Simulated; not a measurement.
# N_F (+1) in a 72-atom cell of MgF2 (P4_2/mnm), part 2 of 2

How does the lattice of MgF2 (P4_2/mnm) respond to N_F at charge +1, and which states lie at the filling edge? The model is a cell of 72 host atoms with 1 F taken out and 1 N put in.

Plane-wave PAW DFT, PBEsol; relaxation and single points of a defect supercell at fixed charge in a uniform background.

So far: The starting structure; Relaxing the atoms, PBEsol.

### Step 2. Relaxing the atoms, PBEsol (continued)

Level of this step: plane-wave PAW DFT, PBEsol; relaxation of all atoms of a defect supercell at fixed charge in a uniform background; PAW set soft_1.

Step by step:

| step | energy less that of the first step (eV) | largest force component (eV/Å) |
| --- | --- | --- |
| 1 | 0.0000 | 2.1477 |
| 2 | -0.7730 | 1.5479 |
| 3 | -1.6852 | 0.4859 |
| 4 | -1.7337 | 0.3177 |
| 5 | -1.7766 | 0.1878 |
| 6 | -1.7933 | 0.0679 |
| 7 | -1.7979 | 0.0431 |
| 8 | -1.8056 | 0.0494 |
| 9 | -1.8079 | 0.0505 |
| 10 | -1.8126 | 0.0562 |
| 11 | -1.8138 | 0.0188 |
| 12 | -1.8138 | 0.0189 |

The atoms that moved most (Å, from the sites as typed, ahead of the random displacement, the mean shift of all atoms taken out):

| atom | dx | dy | dz | length |
| --- | --- | --- | --- | --- |
| N28 | -0.438 | -0.344 | 0.010 | 0.557 |
| Mg25 | -0.175 | 0.190 | -0.001 | 0.259 |
| Mg68 | 0.157 | -0.110 | 0.117 | 0.225 |
| Mg62 | 0.156 | -0.110 | -0.117 | 0.224 |
| F30 | -0.070 | 0.121 | -0.001 | 0.140 |
| F54 | 0.056 | -0.034 | 0.090 | 0.111 |
| F42 | 0.055 | -0.035 | -0.089 | 0.111 |
| F27 | 0.028 | -0.051 | 0.050 | 0.077 |

The largest force component ends at 0.0189 eV/Å, within the tolerance of 0.02 eV/Å. The energy fell by 1.81 eV, counted from the randomly displaced start.

Neighbours of N28 at the end:

| atom | distance (Å) |
| --- | --- |
| Mg25 | 2.254 |
| Mg68 | 2.328 |
| Mg62 | 2.341 |
| F15 | 2.455 |
| F9 | 2.466 |
| F35 | 2.561 |
| F29 | 2.580 |
| F48 | 2.681 |

### Step 3. Single point

Defect states can disperse in a cell of this size, so the energy is taken again at a 2×2×2 shifted mesh, on the relaxed structure. This run also reports how far each state near the gap is spread, and the spin density at the nuclei.

The sampling is now a 2×2×2 shifted mesh.

The input, qp1_M1.point/input.yaml:

```yaml
crystal:
  checkpoint: "../qp1_M1.relax_smeared.run"
  host: checkpoint
total_charge: 1
basis:
  ecutwfc: 420
  xc_grid: 2
hamiltonian:
  xc: pbesol
  pseudopotentials: { kind: paw, paw: { folder: soft_1 }, xc_functional: pbe }
kpoints:
  mp_grid: { grid: [2, 2, 2], shift: [0.5, 0.5, 0.5] }
magnetization:
  spin_polarized: true
  initial_magnetization: 1
  spin_locking: { lock_magnetization: hard }
scf:
  occupations: { method: fermi_dirac, width: 0.01 }
  max_iter: 60
output:
  forces: true
  eigenvalues: true
  charged_corrections:
    epsilon: [2.03, 2.03, 2.06]
    static_epsilon: [5.73, 5.73, 4.84]
    defect_position: [0.401731, 0.598269, 0.5]
  eigenstates: { localisation: true }
  populations: true
  efg: {}
checkpoint:
  read: "../qp1_M1.relax_smeared.run"
  write: "../qp1_M1.point.run"
  compress: false
  write_wavefunctions: false
  write_every: 100000
```

Run with:

```bash
$ dft run input.yaml --threads 4 --pin off --max-ram 15073MiB --backend cpu --events-out ev --progress --plain --runs-dir out
```

Numbers of over 12 decimals in the logs are rounded to 6 here.

The log of the run:

```text
[...]
crystal.checkpoint: the structure is that of <dir>, a `relax` run, at its step 12: its result, under pbesol at a charge of 1 e; 72 atoms read, 0 with a starting moment; crystal.structure_sha256 for this input is
[...]
Crystal: 72 atoms, lattice volume = 791.292 Å³
Basis set: ecut = 420 eV, 15483 PW (Γ), exchange–correlation on 128×128×128 points (8 copies of the dense FFT grid, shifted against one another)
Bands: 359, of which v1, the nominal top of the filled ones, is band 287 counted from 1 (286 counted from 0)
Symmetry: 1 space group operations
[...]
k-points: 4 of 8 (time reversal used)
[...]
Stability of the state it starts from, as read at its close in the collinear treatment: not read negative (Ritz values of 1 − χ₀K, real part plus size of imaginary part, from 0.035 to 0.45, by its mixing steps under no symmetry); [...]
Starting moments: Σ|m| = 1 μB on 72 of 72 sites; this step starts from the density that it was given
[...]
SCF iter  12: F=-84006.251681 eV  HF=-84006.251681 eV  |F-HF|=2.63e-9  |Δ(HF+E_count)|=   1.52e-8  Δρ=9.00e-7 (↑9.00e-7 ↓8.09e-7)  dr2=1.16e-9  dr2_m=4.82e-9  M=1.000 μB ∫|m|=1.867 μB  ethr=1.00e-12  ⟨swp⟩=3.0  Hψ=6344  notcnv=0
SCF 1 converged in 12 iterations: F = -84006.251681 eV  dr2 = 1.16e-9
[...]
SCF converged after 12 iterations
[...]
Magnetization: 1.0000 μB (287.0000 up, 286.0000 down)
Absolute magnetization: 1.8845 μB (∫|ρ↑−ρ↓|, with the PAW one-centre terms)
[...]
Per-site moments (μB) at R_I (Å): [(-0.000131114, 0.818921), (-6.079792992674533e-6, 0.819225), (-0.000164308, 0.819490), [... 69 left out ...]
Free energy (F): -84006.251681 eV
[...]
Internal energy: -84006.251681 eV  (E = F + TS)
E sigma→0 (E₀):  -84006.251681 eV
Fermi energy:    3.043170 (↑ 2.861326, ↓ 3.459798) eV
[...]
--- Forces (eV/Å), atoms counted from 1 ---
  atom   1  Mg     0.00143829    -0.00271375    -0.00122028
  atom   2  Mg     0.00512442     0.00191480     0.00028801
  [... 6 atoms left out ...]
  atom   9  F     -0.00903909    -0.01431470    -0.00295133
  [... 5 atoms left out ...]
  atom  15  F     -0.00504414    -0.01417669     0.00238654
  [... 9 atoms left out ...]
  atom  25  Mg     0.01636443     0.00950147     0.00733790
  [... 1 atom left out ...]
  atom  27  F      0.00142885     0.00232757     0.00261496
  atom  28  N     -0.01570261     0.01884238    -0.00897826
  [... 4 atoms left out ...]
  atom  33  F      0.00538648    -0.00645895    -0.00064364
  [... 14 atoms left out ...]
  atom  48  F      0.00207017    -0.00623010     0.00155372
  [... 13 atoms left out ...]
  atom  62  Mg     0.00586806     0.00737877     0.00238004
  [... 2 atoms left out ...]
  atom  65  F      0.00626324     0.00263554    -0.00257516
  [... 2 atoms left out ...]
  atom  68  Mg     0.00842457     0.00583473     0.00467590
  [... 4 atoms left out ...]
  max |Σ_I F_I| component: 1.79e-5 eV/Å
--- PAW observables at the nuclei: V_zz in 10²¹ V/m², potentials from the cell's mean, atoms counted from 1 ---
  [... 16 lines on atoms farther from the defect left out ...]
  atom   9  F  V_zz =    -5.425802   η = 0.6163   by run symmetry: allowed
            electrostatic potential = -735.118283 V   contact ρ = 3115.545296 e/Å³   contact ρ_s (e/Å³): all electrons +0.006183, valence -0.003255
  [... 10 lines on atoms farther from the defect left out ...]
  atom  15  F  V_zz =    -5.441829   η = 0.6363   by run symmetry: allowed
[...]
atom  25  Mg V_zz =    -0.618035   η = 0.4193   by run symmetry: allowed
[...]
atom  27  F  V_zz =    -4.248285   η = 0.4141   by run symmetry: allowed
[...]
atom  28  N  V_zz =    -4.201193   η = 0.9705   by run symmetry: allowed
[...]
atom  33  F  V_zz =    -4.248757   η = 0.4140   by run symmetry: allowed
[...]
atom  48  F  V_zz =    -6.143697   η = 0.3111   by run symmetry: allowed
[...]
atom  62  Mg V_zz =    +1.291352   η = 0.0190   by run symmetry: allowed
[...]
atom  65  F  V_zz =    -5.144008   η = 0.4630   by run symmetry: allowed
[...]
atom  68  Mg V_zz =    +1.262494   η = 0.0328   by run symmetry: allowed
[...]
F Makov-Payne    = n/a  (the rows are of the electrons' constant alone; dft place-levels tells what screens the charge)
[...]
--- Band table (eV; the first three rows and the last of 8) ---
[...]
[... further k-points left out ...]
--- Löwdin populations: 72 sites ---
  site symbol       q [e]    m [muB]
     0     Mg      8.3420    -0.0001
     1     Mg      8.3415    -0.0000
  [... 6 atoms left out ...]
     8      F      7.7162    -0.0066
  [... 5 atoms left out ...]
    14      F      7.7134    -0.0137
  [... 9 atoms left out ...]
    24     Mg      8.3524    -0.0069
  [... 1 atom left out ...]
    26      F      7.7622    -0.0073
    27      N      5.2358     0.9854
  [... 4 atoms left out ...]
    32      F      7.7619    -0.0068
  [... 14 atoms left out ...]
    47      F      7.7534    -0.0088
  [... 13 atoms left out ...]
    61     Mg      8.3480     0.0027
  [... 2 atoms left out ...]
    64      F      7.7703     0.0062
  [... 2 atoms left out ...]
    67     Mg      8.3483     0.0025
  [... 4 atoms left out ...]
  spilling = 0.004222 (of n_electrons = 573.000000)
```

Run time: 5.6 min. Hardware: 4 threads of Arm Neoverse V1, shared host; peak memory 5.4 GiB.

Under PBEsol at a 2×2×2 shifted mesh the largest force component on this structure is 0.02 eV/Å.

From eigenstates.tsv, first k-point; energies on the run's zero. The participation number counts the atoms that a state is spread over, of 72; bands count from 0.

| spin | band | energy (eV) | occupation | participation | largest share on | share |
| --- | --- | --- | --- | --- | --- | --- |
| down | 280 | 1.893 | 1.00 | 25.0 | F39 | 0.09 |
| down | 281 | 1.957 | 1.00 | 26.4 | F72 | 0.07 |
| down | 282 | 1.962 | 1.00 | 24.9 | F18 | 0.09 |
| down | 283 | 1.985 | 1.00 | 21.0 | F39 | 0.10 |
| down | 284 | 2.161 | 1.00 | 35.6 | F57 | 0.05 |
| down | 285 | 2.599 | 1.00 | 2.7 | N28 | 0.59 |
| down | 286 | 4.322 | 0.00 | 1.6 | N28 | 0.78 |
| down | 287 | 4.489 | 0.00 | 1.5 | N28 | 0.81 |
| down | 288 | 9.776 | 0.00 | 70.7 | F65 | 0.02 |
| down | 289 | 10.932 | 0.00 | 59.2 | F48 | 0.03 |
| down | 290 | 11.015 | 0.00 | 55.2 | F22 | 0.03 |
| up | 281 | 1.952 | 1.00 | 24.7 | F63 | 0.09 |
| up | 282 | 1.958 | 1.00 | 21.9 | F72 | 0.09 |
| up | 283 | 1.984 | 1.00 | 21.6 | F41 | 0.10 |
| up | 284 | 2.128 | 1.00 | 21.5 | N28 | 0.16 |
| up | 285 | 2.198 | 1.00 | 3.4 | N28 | 0.51 |
| up | 286 | 2.240 | 1.00 | 5.8 | N28 | 0.38 |
| up | 287 | 3.489 | 0.00 | 1.9 | N28 | 0.72 |
| up | 288 | 9.756 | 0.00 | 70.6 | F71 | 0.02 |
| up | 289 | 10.929 | 0.00 | 58.9 | F48 | 0.03 |
| up | 290 | 10.992 | 0.00 | 55.9 | F22 | 0.03 |
| up | 291 | 11.098 | 0.00 | 58.1 | F72 | 0.03 |

Under PBEsol at the first k-point of a 2×2×2 shifted mesh, the highest filled state is spin down, spread over 3 of 72 atoms, and the lowest empty one, 0.89 eV above it, is spin up, spread over 2 of 72 atoms.

Löwdin populations of the atoms near the centre, and their excess over far atoms of the same element, which can also hold differences between inequivalent host sites (the log counts sites from 0):

| atom | distance from the centre (Å) | electrons | excess |
| --- | --- | --- | --- |
| N28 | 0.56 | 5.236 | - |
| Mg62 | 2.21 | 8.348 | 0.006 |
| Mg68 | 2.21 | 8.348 | 0.007 |
| Mg25 | 2.25 | 8.352 | 0.011 |
| F48 | 2.54 | 7.753 | -0.021 |
| F27 | 2.75 | 7.762 | -0.012 |
| F33 | 2.75 | 7.762 | -0.012 |
| F15 | 2.78 | 7.713 | -0.061 |

The largest moments in the atoms' spheres: N28 0.80, F12 0.02, F15 -0.01, F35 0.01, F48 -0.01, F34 0.01 μB.

Isotropic hyperfine couplings from the contact spin densities (Fermi contact term with core polarisation, no dipolar part), the largest:

| atom | isotope | distance from the centre (Å) | contact spin density (e/Å³) | A (MHz) |
| --- | --- | --- | --- | --- |
| F12 | 19F | 3.32 | 0.0529 | 33.0 |
| F35 | 19F | 2.82 | 0.0434 | 27.0 |
| F29 | 19F | 2.83 | 0.0315 | 19.6 |
| N28 | 14N | 0.56 | 0.377 | 18.1 |
| F34 | 19F | 3.02 | 0.0250 | 15.6 |
| F22 | 19F | 3.02 | 0.0234 | 14.6 |
| F71 | 19F | 2.78 | 0.0223 | 13.9 |
| F65 | 19F | 2.78 | 0.0219 | 13.6 |
| F48 | 19F | 2.54 | -0.0213 | -13.3 |
| F15 | 19F | 2.78 | -0.0184 | -11.5 |

From the caveats of place-levels on the PBEsol run of this state at a 2×2×2 shifted mesh, each cut to its opening words:

- charge +1 (1 μB): its displacements don't fall off away from the defect: farther atoms stand 0.043 Å off the host's places

### Step 4. Summary of results

```
charge                                                                 : +1
total moment                                                           : 1.00 μB, locked in the input
energy over the lowest state of this charge, uncorrected               : 0.99 eV
energy gained in the first finished relaxation of this state as set up : 1.81 eV, from the randomly displaced start
largest displacement from the ideal sites                              : 0.56 Å
neighbours of N28                                                      : Mg 2.25, Mg 2.33, Mg 2.34, F 2.45, F 2.47, F 2.56, F 2.58 Å
correction by place-levels, image charge and alignment (PBEsol)        : 0.39 eV
move of N28 off its site                                               : 0.56 Å
highest filled state at the first k-point                              : spin down, spread over 3 of 72 atoms
lowest empty state at the first k-point                                : 0.89 eV above it, spin up, spread over 2 of 72 atoms
largest moment in an atom's sphere                                     : 0.80 μB on N28
largest contact hyperfine coupling                                     : 33 MHz (19F, F12)
```

At charge +1 the cell relaxes by 1.81 eV from its start (a figure that depends in part on that start) in its first finished relaxation; after the last one (PBEsol) atoms stand up to 0.56 Å from the ideal sites; at the first k-point the highest filled state is spread over 3 of 72 atoms and the lowest empty one lies 0.89 eV above it. place-levels (PBEsol) holds charge +1 at 3 μB (lowest) and 1 μB (0.98 eV over the lowest), and puts (+1/0) at 1.69 eV above the valence top, with a gap of 6.89 eV. Another run of this charge, with another spin or start, lies 0.99 eV lower under PBEsol at a 2×2×2 shifted mesh, so this is not the ground state. The energy fell by 1.814 eV from the randomly displaced start; against the sites as typed, N28 ends farthest off, by 0.56 Å, once the mean shift is taken out. Fixed occupations did not converge here, and a width of 0.01 eV did. Keep in mind: PBEsol makes the gap too small and tends to spread out bound carriers.

[Logs are printed without paths, hosts, clocks, repeated set-up lines and the standing remarks that a program may print on its own settings, such as how far it seeks lower states.]

[Hosts, paths, dates, database ids (printed as entryN), source tags and the programs' standing remarks are cut or masked in the printed files.]

[A defect's name tells the site on which it was built; relaxed atoms can leave that site.]

[For some hosts the program warned that the k-mesh of the response run may be too coarse for force constants and the static dielectric constant; such warnings are not shown here.]
